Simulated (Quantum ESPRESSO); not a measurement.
## Core-hole calculation of the Fe K edge in CsFeO2 (Fd-3m)

Aim: the near-edge shape at the Fe K edge of CsFeO2 (Fd-3m), and what the core hole does to it.

Main program and level: Quantum ESPRESSO 7.5; X-ray absorption near-edge structure, plane-wave PAW LDA+U, one-electron final states by a Lanczos continued fraction.

This is a report of a sequence of runs, with most program output left out.

**1. Starting point**

It takes space group Fd-3m (No. 227, cubic). Conventional cell: a = 8.601 Å, b = 8.601 Å, c = 8.601 Å, α = 90.00°, β = 90.00°, γ = 90.00°. Nearest to Cs lie 12 O at 3.57 Å and 4 Cs at 3.72 Å and 4 Fe at 3.72 Å. Fe has 4 O at 1.86 Å nearest. Nearest to O lie 2 Fe at 1.86 Å and 6 Cs at 3.57 Å. Farther neighbours and most contacts between anions are not listed.

Coordinates:

```cif
data_structure
_symmetry_space_group_name_H-M 'Fd-3m:1'
_symmetry_Int_Tables_number 227
_cell_length_a 8.6013
_cell_length_b 8.6013
_cell_length_c 8.6013
_cell_angle_alpha 90.000
_cell_angle_beta 90.000
_cell_angle_gamma 90.000
_cell_volume 636.33
loop_
_atom_site_label
_atom_site_type_symbol
_atom_site_symmetry_multiplicity
_atom_site_Wyckoff_symbol
_atom_site_fract_x
_atom_site_fract_y
_atom_site_fract_z
_atom_site_occupancy
Cs1 Cs 8 a 0.50000 0.00000 0.50000 1
Fe1 Fe 8 b 0.00000 0.00000 0.50000 1
O1 O 16 d 0.12500 0.62500 0.12500 1
```

**2. The field without a hole**

The ground state comes first: it tells whether the system has a gap, which decides how the excited electron is treated.

scf.in reads:

```
&control
   calculation='scf', prefix='x', pseudo_dir='../pp', outdir='tmp', tprnfor=.true.
/
&system
   ibrav=0, nat=8, ntyp=4, nbnd=35
   ecutwfc=52, ecutrho=360
   occupations='smearing', smearing='mv', degauss=0.015
   nspin=2
   starting_magnetization(2)=0.50
   starting_magnetization(3)=-0.50
/
&electrons
   conv_thr=8.0e-08, electron_maxstep=120
   mixing_beta=0.3, mixing_mode='local-TF'
/
ATOMIC_SPECIES
Cs 1.0 Cs.lda-spn-kjpaw.UPF
Fe3 1.0 Fe.lda-n-kjpaw.UPF
Fe2 1.0 Fe.lda-n-kjpaw.UPF
O 1.0 O.lda-n-kjpaw.UPF
CELL_PARAMETERS angstrom
  0.00000000 4.30062518 4.30062518
  4.30062518 0.00000000 4.30062518
  4.30062518 4.30062518 0.00000000
ATOMIC_POSITIONS crystal
Cs   0.50000000 0.50000000 0.50000000
Cs   0.75000000 0.75000000 0.75000000
Fe3  0.00000000 0.00000000 0.00000000
Fe2  0.25000000 0.25000000 0.25000000
O    0.12500000 0.12500000 0.12500000
O    0.12500000 0.12500000 0.62500000
O    0.12500000 0.62500000 0.12500000
O    0.62500000 0.12500000 0.12500000
K_POINTS automatic
6 6 6 0 0 0
HUBBARD (ortho-atomic)
U Fe3-3d 5.3
U Fe2-3d 5.3
```

Cs.lda-spn-kjpaw.ld1.in reads:

```
&input
   title='Cs', zed=55., rel=1, iswitch=3, dft='PZ',
   config='[Xe] 6s1 6p0 5d-1 4f-1'
/
&inputp
   file_pseudopw='Cs.lda-spn-kjpaw.UPF', author='',
   lpaw=.true.,
   pseudotype=3,
   lloc=-1,
   rcloc=2.0,
   which_augfun='PSQ',
   rmatch_augfun_nc=.true.,
   nlcc=.true.,
   new_core_ps=.true.,
   rcore=1.6,
   tm=.true.,
   lgipaw_reconstruction=.true., use_paw_as_gipaw=.true.
/
9
5S  1  0  2.00  0.00  1.60  2.10  0.0
6S  2  0  1.00  0.00  1.60  2.10  0.0
6S  2  0  0.00  1.00  1.60  2.10  0.0
5P  2  1  6.00  0.00  1.60  2.30  0.0
6P  3  1  0.00  6.00  1.60  2.30  0.0
5D  3  2  0.00  0.30  1.50  2.10  0.0
5D  3  2  0.00  4.05  1.50  2.10  0.0
4F  4  3  0.00  0.05  1.50  2.10  0.0
4F  4  3  0.00  4.05  1.50  2.10  0.0
```

Fe.lda-n-kjpaw.ld1.in reads:

```
&input
   title='Fe', zed=26., rel=1, iswitch=3, dft='PZ',
   config='[Ar] 4s1.7 4p0 3d6.3'
/
&inputp
   file_pseudopw='Fe.lda-n-kjpaw.UPF', author='',
   lpaw=.true.,
   pseudotype=3,
   lloc=-1,
   rcloc=2.1,
   which_augfun='PSQ',
   rmatch_augfun_nc=.true.,
   nlcc=.true.,
   new_core_ps=.true.,
   rcore=1.2,
   tm=.true.,
   lgipaw_reconstruction=.true., use_paw_as_gipaw=.true.
/
6
4S 1 0 1.70  0.00  1.30  2.20  0.0
4S 1 0 0.00  6.00  1.30  2.20  0.0
4P 2 1 0.00  0.00  1.30  2.20  0.0
4P 2 1 0.00  6.00  1.30  2.20  0.0
3D 3 2 6.30  0.00  1.30  1.80  0.0
3D 3 2 0.00  0.05  1.30  1.80  0.0
```

O.lda-n-kjpaw.ld1.in reads:

```
&input
   title='O', zed=8., rel=1, iswitch=3, dft='PZ',
   config='[He] 2s2 2p4'
/
&inputp
   file_pseudopw='O.lda-n-kjpaw.UPF', author='',
   lpaw=.true.,
   pseudotype=3,
   lloc=-1,
   rcloc=1.1,
   which_augfun='PSQ',
   rmatch_augfun_nc=.true.,
   nlcc=.true.,
   new_core_ps=.true.,
   rcore=0.7,
   tm=.true.,
   lgipaw_reconstruction=.true., use_paw_as_gipaw=.true.
/
4
2S  1  0  2.00  0.00  1.00  1.30  0.0
2S  1  0  0.00  1.00  1.00  1.30  0.0
2P  2  1  4.00  0.00  0.90  1.35  0.0
2P  2  1  0.00  0.05  0.90  1.35  0.0
```

Started as:

```
$ OMP_NUM_THREADS=1 mpirun --oversubscribe --bind-to none -np 4 pw.x -nk 4 -in scf.in > scf.out
```

The job ended after 4 min (4 MPI ranks of Arm Neoverse V1, shared host; peak memory 0.53 GiB; 16 min of CPU time).

Absorbing atoms carry a label of their own (element plus a letter or digit), as the spectrum program needs them as separate species.

The mesh shows a gap of 3.34 eV, so the hole is first treated in a charged cell, without the excited electron.

Site moments (μB): 0.01, -0.01, 3.54, -3.54, 0.00, 0.00, 0.00, 0.00.

**3. Spectrum without a core hole, Fe atom 3**

Without a hole the spectrum is the empty density of states of the right symmetry on the absorber, weighted by matrix elements. It needs only the small cell and serves as the baseline.

The absorber has 4 O at 1.86 Å (tetrahedral, site symmetry -43m).

xspectra.in reads:

```
&input_xspectra
   calculation='xanes_dipole', edge='K'
   prefix='x', outdir='tmp', xiabs=2, xe0=6.5339
   xonly_plot=.false., x_save_file='xanes.sav'
   xniter=3000, xcheck_conv=20, xerror=0.005
   xcoordcrys=.false., xepsilon(1)=1, xepsilon(2)=0, xepsilon(3)=0
/
&plot
   xnepoint=413, xemin=-10, xemax=45, terminator=.true., cut_occ_states=.true.
   xgamma=0.4
/
&pseudos
   filecore='../Fe.wfc'
/
&cut_occ
   cut_desmooth=0.1, cut_stepl=0.05, cut_stepu=0.05, cut_ierror=1e-5
/
4 4 4 0 0 0
```

Started as:

```
$ OMP_NUM_THREADS=1 mpirun --oversubscribe --bind-to none -np 4 xspectra.x -nk 4 -in xspectra.in > xspectra.out
```

Elapsed: 2.6 min, on 4 MPI ranks; peak memory 0.41 GiB.

The core hole lives too briefly for so narrow a line (tabulated full width 1.2 eV). The run keeps xgamma small, and the tables are broadened afterwards: Lorentzian half width 0.62 eV up to 4 eV, rising linearly to 1.75 eV at 25 eV (not a setting of the program: the run's 0.4 eV curve was folded afterwards with a further Lorentzian).

The Fe K spectrum, Fe atom 3, no core hole (energy from the lowest empty level; intensity scaled to a mean of 1 over the first 20 eV; folded afterwards to Lorentzian half width 0.62 eV up to 4 eV, rising linearly to 1.75 eV at 25 eV; the points at xe0, where the cut of filled states can leave a spike, are interpolated):

| E (eV) | intensity |
| --- | --- |
| -2.0 | 0.08 |
| -1.0 | 0.13 |
| 0.0 | 0.36 |
| 1.0 | 0.36 |
| 2.0 | 0.22 |
| 3.0 | 0.20 |
| 4.0 | 0.26 |
| 5.0 | 0.35 |
| 6.0 | 0.44 |
| 7.0 | 0.60 |
| 8.0 | 0.83 |
| 9.0 | 0.88 |
| 10.0 | 1.04 |
| 11.0 | 1.48 |
| 12.0 | 1.88 |
| 13.0 | 1.87 |
| 14.0 | 1.55 |
| 15.0 | 1.41 |
| 16.0 | 1.49 |
| 17.0 | 1.51 |
| 18.0 | 1.42 |
| 19.0 | 1.31 |
| 20.0 | 1.31 |
| 21.0 | 1.39 |
| 22.0 | 1.47 |
| 23.0 | 1.57 |
| 24.0 | 1.65 |
| 25.0 | 1.70 |
| 26.0 | 1.73 |
| 27.0 | 1.75 |
| 28.0 | 1.75 |
| 29.0 | 1.71 |
| 30.0 | 1.55 |
| 31.0 | 1.43 |
| 32.0 | 1.35 |

Main maxima below 30 eV (height): 0.5 eV (0.48), 12.5 eV (1.94), 16.5 eV (1.53) and 28.0 eV (1.75). A K edge sees empty p states. The weak features of the first eV are p character mixed into the empty d bands; the main 4p edge lies above them.

**4. Reference energy of the cell**

The photon energy needs a difference of total energies, so the cell and mesh of the coming hole run are first run without a hole.

scf.in: that of step 2 with these lines changed.

```diff
@@ -6,3 +6,3 @@
    ecutwfc=52, ecutrho=360
-   occupations='smearing', smearing='mv', degauss=0.015
+   occupations='smearing', smearing='gaussian', degauss=0.003
    nspin=2
@@ -17,3 +17,3 @@
 Cs 1.0 Cs.lda-spn-kjpaw.UPF
-Fe3 1.0 Fe.lda-n-kjpaw.UPF
+Fe 1.0 Fe.lda-n-kjpaw.UPF
 Fe2 1.0 Fe.lda-n-kjpaw.UPF
@@ -27,3 +27,3 @@
 Cs   0.75000000 0.75000000 0.75000000
-Fe3  0.00000000 0.00000000 0.00000000
+Fe   0.00000000 0.00000000 0.00000000
 Fe2  0.25000000 0.25000000 0.25000000
@@ -34,5 +34,5 @@
 K_POINTS automatic
-6 6 6 0 0 0
+4 4 4 0 0 0
 HUBBARD (ortho-atomic)
-U Fe3-3d 5.3
+U Fe-3d 5.3
 U Fe2-3d 5.3
```

Started as:

```
$ OMP_NUM_THREADS=1 mpirun --oversubscribe --bind-to none -np 4 pw.x -nk 4 -in scf.in > scf.out
```

Wall time 3.1 min (4 MPI ranks); peak memory 0.51 GiB.

Reference energy: -500744.225 eV with the cores included.

**5. The atom with a core hole**

The final state has one core electron fewer, so a PAW data set is made for an atom with that hole.

Fe.lda-n-kjpaw-1sch.ld1.in reads:

```
&input
   title='Fe', zed=26., rel=1, iswitch=3, dft='PZ',
   config='1s1 2s2 2p6 3s2 3p6 4s1.7 4p0 3d7.3'
/
&inputp
   file_pseudopw='Fe.lda-n-kjpaw-1sch.UPF', author='',
   lpaw=.true.,
   pseudotype=3,
   lloc=-1,
   rcloc=2.1,
   which_augfun='PSQ',
   rmatch_augfun_nc=.true.,
   nlcc=.true.,
   new_core_ps=.true.,
   rcore=1.2,
   tm=.true.,
   zval=9,
   lgipaw_reconstruction=.true., use_paw_as_gipaw=.true.
/
6
4S  1  0  1.70  0.00  1.30  2.20  0.0
4S  1  0  0.00  6.00  1.30  2.20  0.0
4P  2  1  0.00  0.00  1.30  2.20  0.0
4P  2  1  0.00  6.00  1.30  2.20  0.0
3D  3  2  7.30  0.00  1.30  1.80  0.0
3D  3  2  0.00  0.05  1.30  1.80  0.0
```

Started as:

```
$ ld1.x < Fe.lda-n-kjpaw-1sch.ld1.in > Fe.lda-n-kjpaw-1sch.ld1.out
```

It took 0.77 s on 1 MPI rank; peak memory 0.13 GiB.

Removing the core electron and adding it to the valence shell costs the free atom 7119.6 eV.

**6. Cell with FCH, Fe atom 3**

The holes are 6.1 Å apart. The excited electron is left out and a uniform background balances the charge.

scf.in: that of step 4 with these lines changed.

```diff
@@ -7,4 +7,5 @@
    occupations='smearing', smearing='gaussian', degauss=0.003
+   tot_charge=1
    nspin=2
-   starting_magnetization(2)=0.50
+   starting_magnetization(2)=0.44
    starting_magnetization(3)=-0.50
@@ -17,3 +18,3 @@
 Cs 1.0 Cs.lda-spn-kjpaw.UPF
-Fe 1.0 Fe.lda-n-kjpaw.UPF
+Fe0 1.0 Fe.lda-n-kjpaw-1sch.UPF
 Fe2 1.0 Fe.lda-n-kjpaw.UPF
@@ -27,3 +28,3 @@
 Cs   0.75000000 0.75000000 0.75000000
-Fe   0.00000000 0.00000000 0.00000000
+Fe0  0.00000000 0.00000000 0.00000000
 Fe2  0.25000000 0.25000000 0.25000000
@@ -36,3 +37,3 @@
 HUBBARD (ortho-atomic)
-U Fe-3d 5.3
+U Fe0-3d 5.3
 U Fe2-3d 5.3
```

Started as:

```
$ OMP_NUM_THREADS=1 mpirun --oversubscribe --bind-to none -np 4 pw.x -nk 4 -in scf.in > scf.out
```

It took 3.5 min on 4 MPI ranks; peak memory 0.51 GiB; 14 min of CPU time.

Energy with the hole: -493627.586 eV, cores included.

**7. Spectrum with FCH, Fe atom 3**

The Lanczos recursion gives the spectrum without computing empty bands; each polarisation needs a run of its own on the full k mesh. xe0 is set between filled and empty states, and states below it are cut. The file of filecore holds the core orbital, taken from the hole-free data set.

xspectra.in: that of step 3 with these lines changed.

```diff
@@ -2,3 +2,3 @@
    calculation='xanes_dipole', edge='K'
-   prefix='x', outdir='tmp', xiabs=2, xe0=6.5339
+   prefix='x', outdir='tmp', xiabs=2, xe0=4.7755
    xonly_plot=.false., x_save_file='xanes.sav'
```

Started as:

```
$ OMP_NUM_THREADS=1 mpirun --oversubscribe --bind-to none -np 4 xspectra.x -nk 4 -in xspectra.in > xspectra.out
```

Run time: 2.6 min. Hardware: 4 MPI ranks; peak memory 0.41 GiB.

The Fe K spectrum, Fe atom 3, full core hole (charged cell) (energy from the lowest empty level; intensity scaled to a mean of 1 over the first 20 eV; folded afterwards to Lorentzian half width 0.62 eV up to 4 eV, rising linearly to 1.75 eV at 25 eV; the points at xe0, where the cut of filled states can leave a spike, are interpolated):

```csv
E (eV),intensity
-2.0,0.07
-1.0,0.09
0.0,0.16
1.0,0.34
2.0,0.29
3.0,0.20
4.0,0.20
5.0,0.26
6.0,0.29
7.0,0.39
8.0,0.53
9.0,0.68
10.0,0.92
11.0,1.17
12.0,1.22
13.0,1.43
14.0,1.91
15.0,2.18
16.0,2.11
17.0,1.75
18.0,1.59
19.0,1.66
20.0,1.61
21.0,1.51
22.0,1.43
23.0,1.47
24.0,1.56
25.0,1.67
26.0,1.81
27.0,1.92
28.0,2.00
29.0,2.01
30.0,1.95
31.0,1.88
32.0,1.74
```

Main maxima below 30 eV (height): 1.1 eV (0.35), 15.4 eV (2.20), 19.1 eV (1.66) and 28.6 eV (2.02). A K edge sees empty p states. The first eV above the zero hold little dipole weight, as the lowest empty bands are of d character; the main edge, of 4p character, rises through 0.6 near 9 eV above the zero.

The hole costs E(hole) − E(ground) = 7116.64 eV, and the lowest empty level of the hole cell lies at 5.41 eV, which puts the zero at 7122.05 eV. One term is added: -26.72 eV, since the hole is spin-paired here and a spin-polarised one costs that much less in the free atom (computed apart). The photon energy is then 7095.33 eV. The tabulated edge of the element is 7112 eV. The functional and the charged cell's background leave an error in such absolute values: in the free atom LDA prices this hole 16.1 eV below PBE (computed apart), and PBE is itself good to a few eV.

**8. Spectrum with FCH, other settings, Fe atom 3**

Another set-up is tried: xgamma from sound to 0.05.

xspectra.in: that of step 7 with these lines changed.

```diff
@@ -8,4 +8,4 @@
 &plot
-   xnepoint=413, xemin=-10, xemax=45, terminator=.true., cut_occ_states=.true.
-   xgamma=0.4
+   xnepoint=441, xemin=-10, xemax=45, terminator=.true., cut_occ_states=.true.
+   xgamma=0.05
 /
@@ -17,2 +17,2 @@
 /
-4 4 4 0 0 0
+2 2 2 0 0 0
```

Wall time 30 s (4 MPI ranks); peak memory 0.41 GiB; 2 min of CPU time.

The run finished. A setting was moved off its sound value on purpose, so it serves as a test and not as the result.

The fault put into the input: the broadening is far too small for the k mesh.

The scaled spectrum changes by 157 % r.m.s. Another feature, at 20.7 eV (13.49), becomes the highest below 24 eV; the one at 15.4 eV (2.20) is now at 15.4 eV (3.86).

```csv
E (eV),first run,this run
-2.0,0.07,0.00
-0.5,0.12,0.01
1.0,0.34,0.34
2.5,0.26,0.28
4.0,0.20,0.01
5.5,0.27,0.62
7.0,0.39,0.02
8.5,0.61,0.16
10.0,0.92,0.23
11.5,1.19,0.14
13.0,1.43,0.28
14.5,2.09,1.39
16.0,2.11,6.35
17.5,1.63,0.64
19.0,1.66,0.78
20.5,1.57,1.37
22.0,1.43,1.33
23.5,1.51,1.17
25.0,1.67,0.49
26.5,1.87,0.31
28.0,2.00,1.25
29.5,1.98,1.30
31.0,1.88,0.64
```

**9. Cell without a hole, the energy reference**

The cutoff changes for the next run, so it gets a reference energy of its own.

scf.in: that of step 6 with these lines changed.

```diff
@@ -5,7 +5,6 @@
    ibrav=0, nat=8, ntyp=4, nbnd=35
-   ecutwfc=52, ecutrho=360
+   ecutwfc=35, ecutrho=250
    occupations='smearing', smearing='gaussian', degauss=0.003
-   tot_charge=1
    nspin=2
-   starting_magnetization(2)=0.44
+   starting_magnetization(2)=0.50
    starting_magnetization(3)=-0.50
@@ -18,3 +17,3 @@
 Cs 1.0 Cs.lda-spn-kjpaw.UPF
-Fe0 1.0 Fe.lda-n-kjpaw-1sch.UPF
+Fe 1.0 Fe.lda-n-kjpaw.UPF
 Fe2 1.0 Fe.lda-n-kjpaw.UPF
@@ -28,3 +27,3 @@
 Cs   0.75000000 0.75000000 0.75000000
-Fe0  0.00000000 0.00000000 0.00000000
+Fe   0.00000000 0.00000000 0.00000000
 Fe2  0.25000000 0.25000000 0.25000000
@@ -37,3 +36,3 @@
 HUBBARD (ortho-atomic)
-U Fe0-3d 5.3
+U Fe-3d 5.3
 U Fe2-3d 5.3
```

Started as:

```
$ OMP_NUM_THREADS=1 mpirun --oversubscribe --bind-to none -np 4 pw.x -nk 4 -in scf.in > scf.out
```

The job ended after 61 s (4 MPI ranks; peak memory 0.32 GiB).

**10. Cell with FCH, Fe atom 3**

A test of how far the result depends on this setting.

Changed against the first core-hole run: cutoff (Ry) to 35 and density cutoff (Ry) to 250.

scf.in: that of step 9 with these lines changed.

```diff
@@ -7,4 +7,5 @@
    occupations='smearing', smearing='gaussian', degauss=0.003
+   tot_charge=1
    nspin=2
-   starting_magnetization(2)=0.50
+   starting_magnetization(2)=0.44
    starting_magnetization(3)=-0.50
@@ -17,3 +18,3 @@
 Cs 1.0 Cs.lda-spn-kjpaw.UPF
-Fe 1.0 Fe.lda-n-kjpaw.UPF
+Fe0 1.0 Fe.lda-n-kjpaw-1sch.UPF
 Fe2 1.0 Fe.lda-n-kjpaw.UPF
@@ -27,3 +28,3 @@
 Cs   0.75000000 0.75000000 0.75000000
-Fe   0.00000000 0.00000000 0.00000000
+Fe0  0.00000000 0.00000000 0.00000000
 Fe2  0.25000000 0.25000000 0.25000000
@@ -36,3 +37,3 @@
 HUBBARD (ortho-atomic)
-U Fe-3d 5.3
+U Fe0-3d 5.3
 U Fe2-3d 5.3
```

Run time: 88 s. Hardware: 4 MPI ranks; peak memory 0.33 GiB.

**11. Spectrum with FCH, Fe atom 3**

Changed against the first core-hole run: cutoff (Ry) to 35 and density cutoff (Ry) to 250.

xspectra.in reads:

```
&input_xspectra
   calculation='xanes_dipole', edge='K'
   prefix='x', outdir='tmp', xiabs=2, xe0=4.7886
   xonly_plot=.false., x_save_file='xanes.sav'
   xniter=3000, xcheck_conv=20, xerror=0.005
   xcoordcrys=.false., xepsilon(1)=1, xepsilon(2)=0, xepsilon(3)=0
/
&plot
   xnepoint=413, xemin=-10, xemax=45, terminator=.true., cut_occ_states=.true.
   xgamma=0.4
/
&pseudos
   filecore='../Fe.wfc'
/
&cut_occ
   cut_desmooth=0.1, cut_stepl=0.05, cut_stepu=0.05, cut_ierror=1e-5
/
4 4 4 0 0 0
```

Started as:

```
$ OMP_NUM_THREADS=1 mpirun --oversubscribe --bind-to none -np 4 xspectra.x -nk 4 -in xspectra.in > xspectra.out
```

Run time: 72 s. Hardware: 4 MPI ranks; peak memory 0.26 GiB; 4.8 min of CPU time.

These settings depart from the first run's and aren't meant as converged.

Against the first run the r.m.s. difference is 0 %. The highest intensity below 24 eV stays at 15.4 eV.

```csv
E (eV),first run,this run
-2.0,0.07,0.07
-0.5,0.12,0.12
1.0,0.34,0.35
2.5,0.26,0.26
4.0,0.20,0.20
5.5,0.27,0.27
7.0,0.39,0.39
8.5,0.61,0.61
10.0,0.92,0.92
11.5,1.19,1.19
13.0,1.43,1.43
14.5,2.09,2.09
16.0,2.11,2.12
17.5,1.63,1.63
19.0,1.66,1.66
20.5,1.57,1.57
22.0,1.43,1.43
23.5,1.51,1.50
25.0,1.67,1.66
26.5,1.87,1.87
28.0,2.00,2.01
29.5,1.98,1.98
31.0,1.88,1.88
```

**12. With and without the hole**

Both curves are counted from their own zero, so only the shift of weight within the empty states shows.

| E (eV) | no hole | FCH |
| --- | --- | --- |
| -2.0 | 0.08 | 0.07 |
| -1.0 | 0.13 | 0.09 |
| 0.0 | 0.36 | 0.16 |
| 1.0 | 0.36 | 0.34 |
| 2.0 | 0.22 | 0.29 |
| 3.0 | 0.20 | 0.20 |
| 4.0 | 0.26 | 0.20 |
| 5.0 | 0.35 | 0.26 |
| 6.0 | 0.44 | 0.29 |
| 7.0 | 0.60 | 0.39 |
| 8.0 | 0.83 | 0.53 |
| 9.0 | 0.88 | 0.68 |
| 10.0 | 1.04 | 0.92 |
| 11.0 | 1.48 | 1.17 |
| 12.0 | 1.88 | 1.22 |
| 13.0 | 1.87 | 1.43 |
| 14.0 | 1.55 | 1.91 |
| 15.0 | 1.41 | 2.18 |
| 16.0 | 1.49 | 2.11 |
| 17.0 | 1.51 | 1.75 |
| 18.0 | 1.42 | 1.59 |
| 19.0 | 1.31 | 1.66 |
| 20.0 | 1.31 | 1.61 |
| 21.0 | 1.39 | 1.51 |
| 22.0 | 1.47 | 1.43 |
| 23.0 | 1.57 | 1.47 |
| 24.0 | 1.65 | 1.56 |
| 25.0 | 1.70 | 1.67 |
| 26.0 | 1.73 | 1.81 |
| 27.0 | 1.75 | 1.92 |
| 28.0 | 1.75 | 2.00 |
| 29.0 | 1.71 | 2.01 |
| 30.0 | 1.55 | 1.95 |
| 31.0 | 1.43 | 1.88 |
| 32.0 | 1.35 | 1.74 |

With each curve scaled to its own mean, the area from −2 to 6 eV with the hole is 1.7 against 2.2, and the centre of weight from −1 to 20 eV moves by +0.9 eV (first and strongest maxima below 20 eV: 0.5 eV (0.48), 12.5 eV (1.94) and 16.5 eV (1.53) without the hole, 1.1 eV (0.35), 15.4 eV (2.20) and 19.1 eV (1.66) with it): the weight at the onset falls. The hole also narrows the gap from 3.3 to 1.3 eV by pulling down the level that sets the zero, so features seem to sit higher above it.

**13. Runs not followed above**

These runs aren't followed: redraws of a spectrum that repeat one shown, runs with a planted fault or a state judged unsound, or a program's part that gave no sound spectrum.

| program | step | status | elapsed |
| --- | --- | --- | --- |
| Quantum ESPRESSO | no core hole, redrawn | converged | 2.2 s |
| Quantum ESPRESSO | spectrum with FCH, redrawn | converged | 2.2 s |

**14. Outcome**

```yaml
absorber_and_edge: Fe K, atom 3 of the ground-state input (counted from 1)
surroundings: 4 O at 1.86 Å (tetrahedral, site symmetry -43m)
highest_intensity_below_24_ev: 15.4 eV above the zero, height 2.20
photon_energy_of_the_zero_with_the_added_terms: 7095.3 eV (raw 7122.0 eV; LDA puts this hole about 16 eV below PBE, itself good to a few eV)
```

**Reading.** The Fe K edge of atom 3, with 4 O at 1.86 Å (tetrahedral, site symmetry -43m), has its highest intensity of the first 24 eV at 15.4 eV above the zero, near 7111 eV in photon energy (LDA puts this hole about 16 eV below PBE, itself good to a few eV), 2.2 times the mean level of the first 20 eV (Lorentzian half width 0.62 eV up to 4 eV, rising linearly to 1.75 eV at 25 eV (not a setting of the program: the run's 0.4 eV curve was folded afterwards with a further Lorentzian)). With each curve scaled to its own mean, the area from −2 to 6 eV with the hole is 1.7 against 2.2, and the centre of weight from −1 to 20 eV moves by +0.9 eV (first and strongest maxima below 20 eV: 0.5 eV (0.48), 12.5 eV (1.94) and 16.5 eV (1.53) without the hole, 1.1 eV (0.35), 15.4 eV (2.20) and 19.1 eV (1.66) with it): the weight at the onset falls. The hole also narrows the gap from 3.3 to 1.3 eV by pulling down the level that sets the zero, so features seem to sit higher above it. The strongest dipole feature below the main edge lies at 1.1 eV (height 0.35); the site lacks an inversion centre, which allows local p–d mixing besides the mixing with the neighbours' empty states; the run doesn't separate the two. Quadrupole 1s→3d transitions, which feed the pre-edge, are not in the dipole spectrum. The spins start antiferromagnetically in a simple order, which needn't be the measured one; gap and edge can depend on it. The holes are only 6.1 Å apart, so the shape is probably not converged with cell size; no larger cell was run here. Lifetime broadening is put in by hand, and intensities beyond about 20 eV depend on it and on the partial waves. The structure is a computed Materials Project entry and may be a hypothetical form.

[Logs are printed without paths, hosts, clocks, repeated set-up lines and the standing remarks that a program may print on its own settings, such as how far it seeks lower states.]

[Hosts, paths, dates, database ids (printed as entryN), source tags and the programs' standing remarks are cut or masked in the printed files.]

[Lists of maxima count a maximum above −3 eV only where it reaches 4 % of the highest in the window and stands out from its surroundings by 2 % of it (1.5 % where it reaches 55 %); shoulders and weaker maxima are passed over, and of the rest the first, up to two pre-edge ones and the few strongest are named.]
